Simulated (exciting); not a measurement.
# Core excitons at the Ag L₃ edge of AgI, part 3 of 3

Wanted: the near-edge spectrum and the bound core excitons at the Ag L₃ edge of AgI.

exciting sodium; X-ray absorption, core-level Bethe-Salpeter equation, exchange and statically screened direct term, Tamm-Dancoff, all-electron LAPW+lo LDA.

So far. Step 6 (Exchange alone): Maxima (height): 6.1 eV (0.69) and 16.4 eV (0.96); the curve is highest at the end of the window. The spectrum is that of the independent-particle run within 1 %. Step 7 (Direct term alone): Maxima (height): 5.2 eV (0.92), 11.9 eV (1.00) and 15.4 eV (0.92). The spectrum is that of the singlet run within 1 %.

**8. Local-field cutoff**

Changed against the first singlet run: cutoff of the screened term (bohr⁻¹) from 3 to 1.5 and cutoff of the exchange term (bohr⁻¹) from 2 to 1.5.

input.xml reads:

```
<input>
  <title>AgI</title>
  <structure speciespath="." autormt="false" epslat="1.0e-5">
    <crystal>
      <basevect>0.0000000000 5.7324841980 5.7324841980</basevect>
      <basevect>5.7324841980 0.0000000000 5.7324841980</basevect>
      <basevect>5.7324841980 5.7324841980 0.0000000000</basevect>
    </crystal>
    <species speciesfile="I.xml" rmt="2.300">
      <atom coord="0.5000000000 0.5000000000 0.5000000000"/>
    </species>
    <species speciesfile="Ag.xml" rmt="2.300">
      <atom coord="0.0000000000 0.0000000000 0.0000000000"/>
    </species>
  </structure>
  <groundstate do="skip" xctype="LDA_PW" ngridk="4 4 4" rgkmax="7" gmaxvr="14" nempty="8" swidth="0.001" maxscl="100" epsengy="1e-5"/>
  <xs xstype="BSE" ngridk="4 4 4" ngridq="4 4 4" vkloff="0.097 0.273 0.493" rgkmax="7" nempty="25" gqmax="1.5" lmaxapwwf="5" lmaxemat="3" broad="0.04410" tevout="true">
    <energywindow intv="120.197 121.814" points="439"/>
    <screening screentype="full" nempty="45"/>
    <BSE xas="true" xasspecies="2" xasatom="1" xasedge="L3" bsetype="singlet" nstlxas="1 21"/>
    <qpointset>
      <qpoint>0 0 0</qpoint>
    </qpointset>
    <plan>
      <doonly task="xsgeneigvec"/>
      <doonly task="screen"/>
      <doonly task="scrcoulint"/>
      <doonly task="exccoulint"/>
    </plan>
  </xs>
</input>
```

input.xml for the last start (plan only) reads:

```
  <plan>
    <doonly task="bse"/>
  </plan>
```

Started as:

```sh
$ OMP_NUM_THREADS=1 mpirun -n 2 exciting
$ OMP_NUM_THREADS=2 exciting
```

Numbers of over 12 decimals in the logs are rounded to 6 here.

What it wrote:

```text
| EXCITING SODIUM started for task xsgeneigvec ( 301)                          =
One-shot GS runs for BSE calculations
One-shot GS runs for k+qmt/2 grids
Info(xsgeneigvec): Generating eigenvectors for Q-point      1
Info(xsgeneigvec): Generation of eigenvectors finished
| EXCITING SODIUM started for task screen ( 430)                               =
Info(screenlauncher): Calculating screening for unshifted q-grid.
Info(screenlauncher): Number of q points:       8
Info(screenlauncher): lowest (partially)  unoccupied state:     19
[...]
Info(setup_bse_block): Setting up RR part of hamiltonian
Info(setup_bse_block): Singlet spin state
Info(bse): Diagonalizing RR Hamiltonian (TDA)
Info(bse): Invoking Lapack routine ZHEEVR
      5376 eigen solutions found in the interval:
         i1=       1 i2=    5376
Info(bse): Writing excition energies and oscillator strengths to text file.
Info(makespectrum_dist): Making spectrum using formula for coupling with time reversed AR basis.
Info(makespectrum_dist): Using formalism for vanishing momentum transfer.
Info(writederived): Writing quantities derived from the macroscopic dielectric function.
Info(bselauncher): Spectrum finished for iqmt=  1
Info(bselauncher): All done for BSE type singlet
```

Elapsed: 6 min, on 2 MPI ranks of Arm Neoverse V1, shared host.

Wall time by task: xsgeneigvec 5.8 s, screen 22 s, scrcoulint 62 s, exccoulint 2.5 min, bse 2 min.

These settings are cheaper. Against the singlet run the r.m.s. difference is 5 %. The highest maximum lies at 12.1 eV (0.99), against 11.9 eV (1.00). The first bright state moves from 0.04 to -0.15 eV. The kernels miss the short-range part of the Coulomb interaction, its components above their cutoff.

```tsv
E (eV)	first run	this run
-7.0	0.03	0.03
-6.0	0.03	0.03
-5.0	0.04	0.04
-4.0	0.05	0.05
-3.0	0.06	0.07
-2.0	0.09	0.09
-1.0	0.13	0.15
0.0	0.21	0.23
1.0	0.32	0.29
2.0	0.43	0.39
3.0	0.51	0.45
4.0	0.67	0.58
5.0	0.91	0.82
6.0	0.85	0.82
7.0	0.77	0.74
8.0	0.82	0.79
9.0	0.90	0.89
10.0	0.92	0.91
11.0	0.96	0.94
12.0	1.00	0.99
13.0	0.96	0.97
14.0	0.92	0.93
15.0	0.92	0.94
16.0	0.91	0.93
17.0	0.84	0.87
18.0	0.78	0.81
19.0	0.79	0.81
20.0	0.85	0.88
```

**9. From independent particles to the full kernel**

```tsv
level	curve passes 0.15 (eV)	highest maximum (eV)	its height
IP	0.6	16.4	0.96
RPA	0.6	16.4	0.96
direct only	-0.7	11.9	1.00
singlet	-0.7	11.9	1.00
```

```tsv
E (eV)	IP	RPA	direct only	singlet
-7.0	0.02	0.02	0.03	0.03
-6.0	0.03	0.03	0.03	0.03
-5.0	0.03	0.03	0.04	0.04
-4.0	0.04	0.04	0.05	0.05
-3.0	0.05	0.05	0.06	0.06
-2.0	0.06	0.06	0.09	0.09
-1.0	0.08	0.08	0.13	0.13
0.0	0.12	0.12	0.21	0.21
1.0	0.19	0.19	0.32	0.32
2.0	0.29	0.29	0.43	0.43
3.0	0.37	0.37	0.51	0.51
4.0	0.41	0.41	0.67	0.67
5.0	0.55	0.55	0.91	0.91
6.0	0.69	0.69	0.85	0.85
7.0	0.65	0.65	0.77	0.77
8.0	0.64	0.64	0.82	0.82
9.0	0.73	0.73	0.90	0.90
10.0	0.80	0.80	0.92	0.92
11.0	0.83	0.83	0.96	0.96
12.0	0.87	0.87	1.00	1.00
13.0	0.91	0.91	0.96	0.96
14.0	0.91	0.91	0.92	0.92
15.0	0.91	0.91	0.92	0.92
16.0	0.96	0.96	0.91	0.91
17.0	0.95	0.95	0.84	0.84
18.0	0.91	0.91	0.78	0.78
19.0	0.88	0.88	0.79	0.79
20.0	0.93	0.93	0.85	0.85
```

**10. Results**

```yaml
absorber_and_edge: Ag L₃, atom 2
surroundings: 6 I at 3.03 Å (octahedral, site symmetry m-3m)
first_bright_state: 0.04 eV from the Kohn–Sham onset, on this mesh
highest_maximum: 11.9 eV
cost_of_the_bse_run: 19 min on 2 MPI ranks of Arm Neoverse V1, shared host; the last task ran on as many threads
```

**Reading.** Is a core exciton bound? Undecided on this mesh: the first bright state (over 5 % of the brightest) lies at 0.04 eV from the Kohn–Sham onset and at -0.36 eV from the lowest bare transition of its own mesh. Exchange alone changes the independent-particle spectrum by 0.0 % r.m.s. Leaving exchange out of the full kernel changes the spectrum by 0.0 % r.m.s. A mesh of 64 points doesn't converge binding energies, and fine structure above the first lines is partly noise of the mesh. The kernel cutoff is low for a compact core orbital, so the effect of exchange is a lower bound. The zero comes from the unshifted 4×4×4 ground-state mesh; it is exact only where the band minimum lies on that mesh. The conduction states carry no spin here, so the exchange coupling to the spinor core hole is only partly held. This core level is treated alone, with no coupling to its spin–orbit partner. The Kohn–Sham onset, 3283 eV, is no photon energy (tabulated edge of the element: 3351 eV): the scale needs a rigid shift. No quasiparticle correction widens the gap or stretches the bands. Vibrations and energy-dependent lifetimes are left out. The structure is a published determination, not relaxed.

[Banner, clock and machine lines of the logs are left out without a mark of their own.]

[Logs are printed without paths, hosts, clocks, repeated set-up lines and the standing remarks that a program may print on its own settings, such as how far it seeks lower states.]

[Hosts, paths, dates, database ids (printed as entryN), source tags and the programs' standing remarks are cut or masked in the printed files.]
